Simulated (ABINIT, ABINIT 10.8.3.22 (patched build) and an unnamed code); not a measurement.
## Do two plane-wave codes agree on InP (F-43m)?

Aim: repeat a many-body step on InP (F-43m) in a second program.

Main program and level: ABINIT 10.8.3.22 (patched build) and the unnamed code; PBE and many-body steps on it, plane waves.

The database entry behind the starting cell differs from later determinations by our own check (0.1 to 0.3 % short, probably kX units), so it need not match the best structure at ambient conditions.

### 1. Set-up

Symmetry: F-43m, No. 216, cubic system. Conventional cell: a = 5.861 Å, b = 5.861 Å, c = 5.861 Å, α = 90.00°, β = 90.00°, γ = 90.00°. In has 4 P at 2.54 Å nearest. Nearest to P lie 4 In at 2.54 Å. Farther neighbours are not listed.

The cell and positions come from the Crystallography Open Database and are kept as given unless a step says otherwise.

### 2. Empty states on the mesh, 4×4×4 mesh, 98 bands

This step: ABINIT 10.8.3.22 (patched build); DFT, PBE, plane waves, norm-conserving pseudopotentials.

The sums over transitions need many empty states on a uniform mesh; this step solves for them.

run.abi

```
acell 3*1.0 Angstrom
rprim 
  0.000000000000 2.930500000000 2.930500000000
  2.930500000000 -0.000000000000 2.930500000000
  2.930500000000 2.930500000000 0.000000000000
ntypat 2
znucl 49 15
natom 2
typat 1 2
xred 
  0.000000000000 0.000000000000 0.000000000000
  0.250000000000 0.250000000000 0.250000000000
pp_dirpath "pseudos"
pseudos "In.upf, P.upf"
ecut 31
ngkpt 4 4 4
nshiftk 1
shiftk 0 0 0
kptopt 1
chksymbreak 0
iscf -2
irdden 1
istwfk *1
nband 98
nbdbuf 8
tolwfr 1e-09
nstep 60
prtvol 0
indata_prefix "in"
outdata_prefix "out"
tmpdata_prefix "tmp"
```

On the command line:

```bash
> abinit run.abi > log
```

Numbers of over 12 decimals in the logs are rounded to 6 here.

Log:

```text
.Version 10.8.3.22 of ABINIT. v10.8.2 released Aug 2026.

 Symmetries : space group F-4 3 m (#216); Bravais cF (face-center cubic)
[... echo of the input left out ...]
== DATASET  1 ==================================================================
-   mpi_nproc: 1, omp_nthreads: -1 (-1 if OMP is not activated)

--- !DatasetInfo
iteration_state: {dtset: 1, }
dimensions: {natom: 2, nkpt: 8, mband: 98, nsppol: 1, nspinor: 1, nspden: 1, mpw: 2826, }
cutoff_energies: {ecut:  31.0, pawecutdg:  -1.0, }
[...]
2.73536    2.73536    2.74328    2.75533    2.75533    2.75533    2.81355    2.81355
   2.83581    2.83581    2.83581    2.98832    2.98898    2.98964    2.99969    3.00005
   3.00195    3.00427
 prteigrs : prtvol=0 or 1, do not print more k-points.

== END DATASET(S) ==============================================================
================================================================================

 -outvars: echo values of variables after computation  --------
            nband          98
             nkpt           8
          spgroup         216
 [... the other variables as echoed above ...]

 Calculation completed.
```

Numbers from this step:

```yaml
gap: 0.7094 eV
k_of_the_valence_top: 0, 0, 0
k_of_the_conduction_bottom: 0, 0, 0
least_direct_gap: 0.7094 eV
k_points_computed: 8
lowest_point_of_the_top_converged_band_above_the_valence_top: 68.9618 eV
```

On this mesh the gap is 0.709 eV.

The density comes from a self-consistent run that is not shown.

### 3. Screening, 4×4×4 mesh, 42 bands, screening to 114.3 eV

The RPA dielectric matrix is built and inverted for each q.

This step: RPA screening on PBE, plane waves, norm-conserving pseudopotentials.

run.abi, as its differences from that of step 2:

```diff
@@ -20,10 +20,11 @@
 chksymbreak 0
-iscf -2
-irdden 1
 istwfk *1
-nband 98
-nbdbuf 8
-tolwfr 1e-09
-nstep 60
-prtvol 0
+occopt 1
+irdwfk 1
+optdriver 3
+nband 42
+ecuteps 4.2
+inclvkb 2
+awtr 1
+symchi 1
 indata_prefix "in"
```

On the command line:

```bash
> abinit run.abi > log
```

Log:

```text
.Version 10.8.3.22 of ABINIT. v10.8.2 released Aug 2026.

 Symmetries : space group F-4 3 m (#216); Bravais cF (face-center cubic)
[... echo of the input left out ...]
== DATASET  1 ==================================================================
-   mpi_nproc: 1, omp_nthreads: -1 (-1 if OMP is not activated)

--- !DatasetInfo
iteration_state: {dtset: 1, }
dimensions: {natom: 2, nkpt: 8, mband: 42, nsppol: 1, nspinor: 1, nspden: 1, mpw: 2826, }
cutoff_energies: {ecut:  31.0, pawecutdg:  -1.0, }
electrons: {nelect:   1.80000000E+01, charge:   0.00000000E+00, occopt:   1.00000000E+00, tsmear:   1.00000000E-02, }

 SCREENING: Calculation of the susceptibility and dielectric matrices

 Based on a program developped by R.W. Godby, V. Olevano, G. Onida, and L. Reining.
 Incorporated in ABINIT by V. Olevano, G.-M. Rignanese, and M. Torrent.
.Using double precision arithmetic ; gwpc =  8

[... cell and pseudopotentials left out ...]
--------------------------------------------------------------------------------

 ==== K-mesh for the wavefunctions ====
 Number of points in the irreducible wedge :     8
[... list of points left out ...]
 Together with 24 symmetry operations and time-reversal symmetry
 yields    64 points in the full Brillouin Zone.

 ==== Q-mesh for the screening function ====
 Number of points in the irreducible wedge :     8
[... list of points left out ...]
 Together with 24 symmetry operations and time-reversal symmetry
 yields    64 points in the full Brillouin Zone.

 setmesh: FFT mesh size selected  =    27x   27x   27
          total number of points  =        19683

 vcoul_init : cutoff-mode = AUXILIARY_FUNCTION
 q-points for optical limit:   1
     1)      0.000010    0.000020    0.000030

- screening: taking advantage of time-reversal symmetry
- Maximum band index for partially occupied states nbvw = 9
- Remaining bands to be divided among processors   nbcw = 33
- Number of bands treated by each node ~33

 Number of electrons calculated from density =   18.0000; Expected =   18.0000
 average of density, n =  0.052993
 r_s =    1.6516
 omega_plasma =   22.2058 [eV]

 calculating chi0 at frequencies [eV] :
  1    0.000000E+00    0.000000E+00
  2    0.000000E+00    2.220578E+01

--------------------------------------------------------------------------------
  q-point number  1        q = ( 0.000000, 0.000000, 0.000000) [r.l.u.]
--------------------------------------------------------------------------------
[... chi0 elements left out ...]
 For q-point:  0.000010 0.000020 0.000030
  dielectric constant =  42.9793
  dielectric constant without local fields =  45.5240

  Average fulfillment of the sum rule on Im[epsilon] for q-point    1 :     46.16  [%]
[... wings left out ...]
  q-point number  2        q = ( 0.250000, 0.000000, 0.000000) [r.l.u.]
--------------------------------------------------------------------------------
[... chi0 elements left out ...]
  Average fulfillment of the sum rule on Im[epsilon] for q-point    2 :     67.30  [%]

 [... 6 further q-points ...]
```

Numbers from this step:

```yaml
eps_infinity_with_local_fields_on_this_mesh_along_the_program_s_q_direction: 42.98
the_same_without_local_fields: 45.52
plasma_frequency: 22.21 eV
plane_waves_in_the_screening_matrix: 137
```

Local fields lower ε∞ by 6 %. On a Γ-centred mesh this coarse the value itself is usually too large, while a short band sum pulls it down.

### 4. ABINIT, norm-conserving, Godby-Needs plasmon pole

The self-energy is evaluated for the states that the input lists, and the levels follow from it, in one-shot runs by the linearised quasiparticle equation.

This step: G0W0 on PBE, plane waves, norm-conserving pseudopotentials.

run.abi, as its differences from that of step 3:

```diff
@@ -23,8 +23,15 @@
 irdwfk 1
-optdriver 3
+optdriver 4
 nband 42
+gwcalctyp 0
+ecutsigx 31
+symsigma 1
+nkptgw 1
+kptgw 
+  0.0000000000 0.0000000000 0.0000000000
+bdgw 
+  7 13
 ecuteps 4.2
-inclvkb 2
-awtr 1
-symchi 1
+irdscr 1
+ppmodel 1
 indata_prefix "in"
```

On the command line:

```bash
> abinit run.abi > log
```

Log:

```text
.Version 10.8.3.22 of ABINIT. v10.8.2 released Aug 2026.

 Symmetries : space group F-4 3 m (#216); Bravais cF (face-center cubic)
[... echo of the input left out ...]
== DATASET  1 ==================================================================
-   mpi_nproc: 1, omp_nthreads: -1 (-1 if OMP is not activated)

--- !DatasetInfo
iteration_state: {dtset: 1, }
dimensions: {natom: 2, nkpt: 8, mband: 42, nsppol: 1, nspinor: 1, nspden: 1, mpw: 2826, }
cutoff_energies: {ecut:  31.0, pawecutdg:  -1.0, }
electrons: {nelect:   1.80000000E+01, charge:   0.00000000E+00, occopt:   1.00000000E+00, tsmear:   1.00000000E-02, }

 SIGMA: Calculation of the GW corrections

 Based on a program developped by R.W. Godby, V. Olevano, G. Onida, and L. Reining.
 Incorporated in ABINIT by V. Olevano, G.-M. Rignanese, and M. Torrent.
.Using double precision arithmetic ; gwpc =  8

[... cell and pseudopotentials left out ...]
--------------------------------------------------------------------------------

 ==== K-mesh for the wavefunctions ====
 Number of points in the irreducible wedge :     8
[... list of points left out ...]
 Together with 24 symmetry operations and time-reversal symmetry
 yields    64 points in the full Brillouin Zone.

 ==== Q-mesh for screening function ====
 Number of points in the irreducible wedge :     8
[... list of points left out ...]
 Together with 24 symmetry operations and time-reversal symmetry
 yields    64 points in the full Brillouin Zone.

 vcoul_init : cutoff-mode = AUXILIARY_FUNCTION
 q-points for optical limit:   1
     1)      0.000010    0.000020    0.000030
 setmesh: FFT mesh size selected  =    40x   40x   40
          total number of points  =        64000

 Number of electrons calculated from density =   18.0000; Expected =   18.0000
 average of density, n =  0.052993
 r_s =    1.6516
 omega_plasma =   22.2058 [eV]

 === KS Band Gaps ===
  >>>> For spin  1
   Minimum direct gap =   0.7094 [eV], located at k-point      :   0.0000  0.0000  0.0000
   Fundamental gap    =   0.7094 [eV], Top of valence bands at :   0.0000  0.0000  0.0000
                                       Bottom of conduction at :   0.0000  0.0000  0.0000
 SIGMA fundamental parameters:
 PLASMON POLE MODEL  1
 number of plane-waves for SigmaX                 2741
 number of plane-waves for SigmaC and W            137
 number of plane-waves for wavefunctions          2741
 number of bands                                    42
 number of independent spin polarizations            1
 number of spinorial components                      1
 number of k-points in IBZ                           8
 number of q-points in IBZ                           8
 number of symmetry operations                      24
 number of k-points in BZ                           64
 number of q-points in BZ                           64
 number of frequencies for dSigma/dE                 9
 frequency step for dSigma/dE [eV]                0.25
 number of omega for Sigma on real axis              0
 max omega for Sigma on real axis  [eV]           0.00
 zcut for avoiding poles [eV]                     0.10

 EPSILON^-1 parameters (SCR file):
 dimension of the eps^-1 matrix on file            137
 dimension of the eps^-1 matrix used               137
 number of plane-waves for wavefunctions          2741
 number of bands                                    42
 number of q-points in IBZ                           8
 number of frequencies                               2
 number of real frequencies                          1
 number of imag frequencies                          1

 matrix elements of self-energy operator (all in [eV])

 Perturbative Calculation

--- !SelfEnergy_ee
iteration_state: {dtset: 1, }
kpoint     : [   0.000,    0.000,    0.000, ]
spin       : 1
KS_gap     :    0.709
QP_gap     :    1.021
Delta_QP_KS:    0.312
data: !SigmaeeData |
     Band     E0 <VxcDFT>   SigX SigC(E0)      Z dSigC/dE  Sig(E)    E-E0       E
        7   4.474 -12.528 -14.199   1.736   0.773  -0.293 -12.478   0.050   4.524
        8   4.474 -12.528 -14.199   1.736   0.773  -0.293 -12.478   0.050   4.524
        9   4.474 -12.528 -14.199   1.736   0.773  -0.293 -12.478   0.050   4.524
       10   5.183 -11.291  -7.493  -3.337   0.787  -0.271 -10.929   0.362   5.545
       11   8.562 -10.216  -6.368  -3.571   0.792  -0.263  -9.996   0.219   8.781
       12   8.562 -10.216  -6.368  -3.571   0.792  -0.263  -9.996   0.219   8.781
       13   8.562 -10.216  -6.368  -3.571   0.792  -0.263  -9.996   0.219   8.781

== END DATASET(S) ==============================================================
================================================================================

 -outvars: echo values of variables after computation  --------
           etotal      0.0000000000E+00
            nband          42
             nkpt           8
          spgroup         216
 [... the other variables as echoed above ...]

 Calculation completed.
```

This step gave:

* G0W0 gap on the points computed: 1.021 eV
* starting gap on the mesh: 0.7094 eV
* k of the valence top: 0, 0, 0
* k of the conduction bottom: 0, 0, 0
* Z at the valence top: 0.773
* Z at the conduction bottom: 0.787
* least direct G0W0 gap on the computed points: 1.021 eV

The gap on the mesh goes from 0.71 eV to 1.02 eV, a correction of +0.31 eV.

### 5. The unnamed code, norm-conserving, Godby-Needs plasmon pole

This step: unnamed code; G0W0 on PBE, plane waves, norm-conserving pseudopotentials.

G0W0 replaces the xc potential by the self-energy, built once from these orbitals. Only a window of levels is corrected, while the sums run over the empty bands that the input names.

input.yaml

```yaml
crystal:
  lattice:
    - [0.0, 2.9305, 2.9305]
    - [2.9305, 0.0, 2.9305]
    - [2.9305, 2.9305, 0.0]
  atoms:
    - { symbol: In, position: [0.0, 0.0, 0.0] }
    - { symbol: P, position: [0.25, 0.25, 0.25] }
kpoints:
  mp_grid: { grid: [4, 4, 4] }
hamiltonian:
  xc: pbe
  pseudopotentials: { kind: nc, accuracy: standard }
scf:
  occupations: { method: fixed }
gw:
  n_empty_bands: 33
  ecut_chi: 114.29
  qp_bands: [v2, c2]
  qp_kpoints: [[0.0, 0.0, 0.0]]
  screening: { model: godby_needs }
  pair_densities: pseudo
  plasmon_pole_fit_frequency: 22.2058
basis:
  ecutwfc: 843.55
```

On the command line:

```bash
> dft run input.yaml --threads 1 --pin off --max-ram 2764MiB --backend cpu --events-out ev --progress --plain --runs-dir out
```

Log:

```text
Warning: basis.ecutwfc = 843.55 eV is below the records' recommended 952.398519 eV, and the density's cutoff is lower with it unless basis.ecutrho_ratio is high enough to keep the records' density cutoff: compare with a run at a higher cutoff
Engine: dft, x86_64-unknown-linux-gnu
Pseudopotentials: kind: nc
Pseudopotential: In, nc, valence charge 13, recommended cutoff 952.398519 eV (normal), In.nc.paw (PseudoDojo's, or run here from an input of PseudoDojo's; its table is named by hamiltonian.pseudopotentials.accuracy)
Pseudopotential: P, nc, valence charge 5, recommended cutoff 598.650497 eV (normal), P.nc.paw (PseudoDojo's, or run here from an input of PseudoDojo's; its table is named by hamiltonian.pseudopotentials.accuracy)
Functional definition: PBE
  parameter kappa = 0.804
  parameter beta = 0.066725
  exchange = pbe_x(kappa = kappa, mu = beta*pi^2/3)
  correlation = pbe_c(beta = beta)
Crystal: 2 atoms, lattice volume = 50.333 Å³
Basis set: ecut = 843.55 eV, 2741 PW (Γ)
Bands: 13, of which v1, the nominal top of the filled ones, is band 9 counted from 1 (8 counted from 0)
Symmetry: 24 space group operations
Space group: F-43m (ITA 216), of the structure as read, at distance tolerance 3.7e-5 Å
k-points: 8 of 64 (time reversal used)
Non-local potential: In, projectors of the file, l = 0: 2, l = 1: 2, l = 2: 2
Non-local potential: P, projectors of the file, l = 0: 2, l = 1: 2, l = 2: 2
Initial density: superposition of atomic densities (chi_scale 0.1, normalization cell, long waves kept (reshape's long-wave potential 0.00 eV rms))
Initial wavefunctions: pseudopotential atomic-orbital guess
Functional: x = pbe(κ = 0.804, μ = 0.219515), c = pbe(β = 0.066725)
SCF iter   1: F=—  HF=-1997.273895 eV  |F-HF|=—  |Δ(HF+E_count)|=         —  Δρ=3.47e-2  dr2=9.66e-1  ethr=3.10e-3  ⟨swp⟩=5.4  Hψ=569  notcnv=0  defer=12
preconditioner: auto → none  [insulator: Δε(μ)=0.990 eV  Ē_g=14.469 eV  n_scr=14 (ndim 8)  ℏωp=22.2 eV  f_vac=0.000  ε∞_Penn≈3.4]
SCF iter   2: F=—  HF=-1997.029693 eV  |F-HF|=—  |Δ(HF+E_count)|=   2.44e-1  Δρ=1.49e-2  dr2=8.20e-2  ethr=3.10e-3  ⟨swp⟩=3.2  Hψ=236  notcnv=0  defer=12
SCF iter   3: F=—  HF=-1997.023561 eV  |F-HF|=—  |Δ(HF+E_count)|=   6.13e-3  Δρ=6.41e-3  dr2=1.45e-2  ethr=4.56e-4  ⟨swp⟩=2.5  Hψ=148  notcnv=0  defer=12
SCF iter   4: F=—  HF=-1997.024697 eV  |F-HF|=—  |Δ(HF+E_count)|=   1.14e-3  Δρ=4.24e-4  dr2=5.05e-5  ethr=8.04e-5  ⟨swp⟩=2.9  Hψ=154  notcnv=0  defer=12
SCF iter   5: F=—  HF=-1997.024800 eV  |F-HF|=—  |Δ(HF+E_count)|=   1.03e-4  Δρ=1.16e-4  dr2=3.42e-6  ethr=2.80e-7  ⟨swp⟩=3.1  Hψ=232  notcnv=0  defer=12
SCF iter   6: F=—  HF=-1997.024805 eV  |F-HF|=—  |Δ(HF+E_count)|=   5.04e-6  Δρ=6.37e-5  dr2=1.04e-6  ethr=1.90e-8  ⟨swp⟩=2.4  Hψ=186  notcnv=0  defer=13
SCF iter   7: F=-1997.024805 eV  HF=-1997.024805 eV  |F-HF|=3.44e-8  |Δ(HF+E_count)|=   3.96e-7  Δρ=1.57e-5  dr2=5.96e-8  ethr=5.56e-10  ⟨swp⟩=8.9  Hψ=708  notcnv=0
SCF 1 converged in 7 iterations: F = -1997.024805 eV  dr2 = 5.96e-8
NSCF: frozen V_eff on 8 k-points
G₀W₀ screening: q 1/8
[... further progress lines ...]
NSCF: frozen V_eff on 1 k-points
SCF converged after 7 iterations
Free energy (F): -1997.024805 eV
Harris-Foulkes:  -1997.024805 eV  (|F-HF|=3.44e-8)
Internal energy: -1997.024805 eV  (E = F + TS)
E sigma→0 (E₀):  -1997.024805 eV
Fermi energy:    7.186441 eV
--- Per-component energies (eV) ---
  E_band       = -49.678141
  E_kinetic    = 1209.255371
  E_local      = -1508.815919  (includes V_loc(G=0)·N_el)
  E_nonlocal   = -376.135770
  E_hartree    = 501.289112
  E_xc         = -601.909313
  E_vxc        = -376.565638  (∫ρ·V_xc dr)
  E_ewald      = -1220.708286
  E_smearing   = -0.000000  (= −TS)
  E_closure    = 0.000000  (closes the sum)
  Σ components = -1997.024805   (vs F -1997.024805, Δ=0.00e0)
--- Band table (eV; the first three rows and the last of 8) ---
  k-point 0: bands = [... 5 lower, -4.3367, 7.1864, 7.1864, 7.1864, 7.8845, 11.2480, 11.2480, 11.2480]
  k-point 1: bands = [... 5 lower, -3.6622, 3.7299, 6.6262, 6.6262, 8.9642, 11.9500, 11.9500, 12.5114]
  k-point 2: bands = [... 5 lower, -2.6148, 1.4345, 6.2110, 6.2110, 8.6659, 11.9661, 11.9661, 14.2975]
  k-point 7: bands = [... 5 lower, -1.8795, 1.5619, 4.2217, 4.2622, 11.4682, 11.5574, 12.7339, 13.3836]
--- G₀W₀: ω_p = 22.2058 eV, 64 q-points, 33 empty bands' worth ---
  eigenvalues of the whole cell's RPA ε∞ on this k-mesh (on a slab, of 1 + 4πα/V) = 44.6278, 44.6278, 44.6278; static W/v taken at q = 0 is 0.022408
  GN-PPA: 175836/1231315 pairs with Re ω̃² < 0 across q-mesh
  bands read: the sum over 42 bands ends inside a degenerate multiplet in 2 slots, whose members it reads at an even weight; the widest, k=2: bands 42 to 43 (counted from 1) at 1/2 each
    ik  band        ε_KS         Σx   Σc(E_QP)       V_xc       Z   E_QP_lin       E_QP  E_QP is
     0     8      7.1864   -14.2928     1.7980   -12.5165  0.7685     7.2081     7.2081  root
     0     9      7.1864   -14.2928     1.7980   -12.5165  0.7685     7.2081     7.2081  root
     0    10      7.8845    -7.5025    -3.5031   -11.3001  0.7853     8.1795     8.1790  root
     0    11     11.2480    -6.3762    -3.6488   -10.2187  0.7893    11.4420    11.4416  root
```

Elapsed: 5.6 s, on 1 thread; peak memory 0.37 GiB.

In the SCF lines HF is the Harris–Foulkes energy and dr2 the Hartree energy of the density residual, in eV; the loop may stop once dr2 is under the threshold and the program's other checks hold. Hψ counts applications of the Hamiltonian.

Numbers from this step:

```
G0W0 gap on the points computed : 0.9708 eV
starting gap on the mesh        : 0.6980 eV
Z at the valence top            : 0.7685
Z at the conduction bottom      : 0.7853
k of the valence top            : 0, 0, 0
k of the conduction bottom      : 0, 0, 0
gap by the linearised equation  : 0.9714 eV
```

Against G0W0 in ABINIT (4×4×4 mesh, 42 bands, screening to 114.3 eV, Godby-Needs plasmon pole), the gap moves by −0.050 eV.

(Part 1 of 2 ends here.)

[Paths, hosts, dates, memory and timing lines, banners, echoed tables and standing remarks are left out of the program output.]

[Logs are printed without paths, hosts, clocks, repeated set-up lines and the standing remarks that a program may print on its own settings, such as how far it seeks lower states.]

[Runs of the session that timed out or met a known fault of the program may be left out.]

[Hosts, paths, dates, database ids (printed as entryN), source tags and the programs' standing remarks are cut or masked in the printed files.]

[G0W0 gaps are taken among the corrected bands and points alone; a level outside them can change the order at an edge.]

[Where the unnamed code stands beside ABINIT at settings called matched, ABINIT's density can come from a denser mesh and the files from another edition; pairs whose starting gaps differed by over 0.03 eV were left out, so agreement reads better than it is.]
